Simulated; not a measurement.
All by the program, PBE, independent particles, with spin-orbit coupling, without spin polarisation; meshes and broadenings differ.

Question: Order these by electronic dielectric constant ε∞ (mean of the axes), highest first.
A. BaZnPF (P4/nmm), 20.4 Å³ an atom
B. Ba2HN (R-3m), 24.0 Å³ an atom
C. PbF2 (Fm-3m), 17.4 Å³ an atom
D. ZnGeP2 (I-42d), 20.0 Å³ an atom

Answer: D (12.24), A (8.20), B (7.26), C (3.88).

For reference: BaZnPF, least direct gap 0.41 eV, ε∞ = 8.85 along the first axis, strongest peak along the first axis at 3.27 eV; ZnGeP2, least direct gap 1.47 eV, ε∞ = 12.12 along the first axis, strongest peak along the first axis at 4.42 eV; Ba2HN, least direct gap 1.37 eV, ε∞ = 7.25 along the first axis, strongest peak along the first axis at 2.39 eV; PbF2, least direct gap 4.18 eV, ε∞ = 3.88 along the first axis, strongest peak along the first axis at 4.93 eV.

Wall times in the study that this comes from, which may hold more runs than are used here (cutoff 420 eV), on shared hosts:

| run | level | formula | atoms | k-mesh | dense mesh | hardware | wall time |
| --- | --- | --- | --- | --- | --- | --- | --- |
| SCF and bands | PBE | BaZnPF | 8 | 6×6×3 | – | 4 threads of AMD EPYC 9R14 (Zen 4) | 10 s |
| SCF and optical response | PBE, spin-orbit | BaZnPF | 8 | 6×6×3 | 6×6×4 | 4 threads of AMD EPYC 9R14 (Zen 4) | 11 min |
| SCF and bands | PBE | ZnGeP2 | 8 | 6×6×6 | – | 4 threads of Arm Neoverse V1 | 15 s |
| SCF and optical response | PBE, spin-orbit | ZnGeP2 | 8 | 6×6×6 | 6×6×6 | 4 threads of Arm Neoverse V1 | 18 min |
| SCF and bands | PBE | Ba2HN | 4 | 7×7×7 | – | 4 threads of Intel Xeon Platinum 8488C (Sapphire Rapids) | 1.8 s |
| SCF and optical response | PBE, spin-orbit | Ba2HN | 4 | 7×7×7 | 8×8×8 | 4 threads of Intel Xeon Platinum 8488C (Sapphire Rapids) | 3.6 min |
| SCF and bands | PBE | PbF2 | 3 | 7×7×7 | – | 4 threads of Intel Xeon Platinum 8259CL at 2.50GHz (Skylake/Cascade Lake) | 1.1 s |
| SCF and optical response | PBE, spin-orbit | PbF2 | 3 | 7×7×7 | 8×8×8 | 4 threads of Intel Xeon Platinum 8259CL at 2.50GHz (Skylake/Cascade Lake) | 35 s |
